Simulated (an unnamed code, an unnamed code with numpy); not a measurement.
# ZnSe (Stilleite): gap against imposed strain, fitted and tested on a withheld row

System: ZnSe (Stilleite), 1 Zn and 1 Se in the cell. From the study “ZnSe (Stilleite) under biaxial strain, [111] free”.

Method: DFT r2SCAN, spin-orbit coupling, plane waves, PAW; PAW set soft_1 (unnamed code). Settings shared by all rows: cutoff 500 eV, 6×6×6 k-mesh. Under compression the gap changes by +11 meV for each per cent of compression (line through 5 points, worst residual 4 meV). Under tension the gap changes by -99 meV for each per cent of tension (line through 5 points, worst residual 1 meV). Semilocal functionals usually give gaps that are too small, and light masses that are too light along with them.

In-plane strain imposed, axis [111] free.

Computed values, one withheld:

```
imposed strain  gap (eV)
         -0.02    1.7607
        -0.015    1.7623
         -0.01    1.7580
        -0.005    1.7509
             0    1.7388
         0.005    1.6914
          0.01         ?
         0.015    1.5922
          0.02    1.5419
```

**Question.** Fit the rows given and predict the gap at imposed strain = 0.01.

**Law.** Strain of this kind splits degenerate edges, and another branch bounds the gap on each side of zero, so two straight lines meet in a kink at x = 0, where x is the imposed strain. In symbols, E_g = c0 + c1 min(x, 0) + c2 max(x, 0), with gap in eV.

**Fit.** Least squares on 8 rows gives c0 = 1.74266, c1 = -1.1333 and c2 = -10.0437.

```
imposed strain  computed      fit  computed − fit
         -0.02    1.7607  1.76533        -0.00463
        -0.015    1.7623  1.75966         0.00264
         -0.01    1.7580  1.75399         0.00401
        -0.005    1.7509  1.74833         0.00257
             0    1.7388  1.74266        -0.00386
         0.005    1.6914  1.69244        -0.00104
         0.015    1.5922  1.59200         0.00020
          0.02    1.5419  1.54179         0.00011
```

The gap moves by 11.3 meV for each per cent of compression and by -100 meV for each per cent of tension.

**Prediction.** At imposed strain = 0.01 the law predicts 1.64222 eV. The computed value is 1.6423 eV, 0.00008 above the prediction (under 0.1 % of it). The row lies between fitted rows, so this is an interpolation. The miss is smaller than the rms residual of the fit, 0.00290.

Wall times in the study that this comes from, which may hold more runs than are used here (unnamed code, r2SCAN, spin-orbit, ZnSe, 2 atoms, k-mesh 6×6×6, cutoff 500 eV), all on 4 threads of Intel Xeon at 2.50GHz (Skylake/Cascade Lake), shared host:

| run | dense mesh | runs | wall time |
| --- | --- | --- | --- |
| SCF | – | 2 | 16 to 20 s each |
| cell relaxation | – | 2 | 40 to 60 s each |
| SCF, dense-mesh levels and bands, from a saved state | 12×12×12 | 9 | 43 to 79 s each |
| SCF and states at listed k-points, from a saved state | – | 9 | 38 to 48 s each |
| relaxation of atoms | – | 11 | 67 to 89 s each |

Each time is that of one step. Some steps read the files of earlier runs, which need not all be listed here.

[Launcher and loader lines and one remark on files are left out of these logs.]

[Logs are printed without paths, hosts, clocks, repeated set-up lines and the standing remarks that a program may print on its own settings, such as how far it seeks lower states.]

[Hosts, paths, dates, database ids (printed as entryN), source tags and the programs' standing remarks are cut or masked in the printed files.]
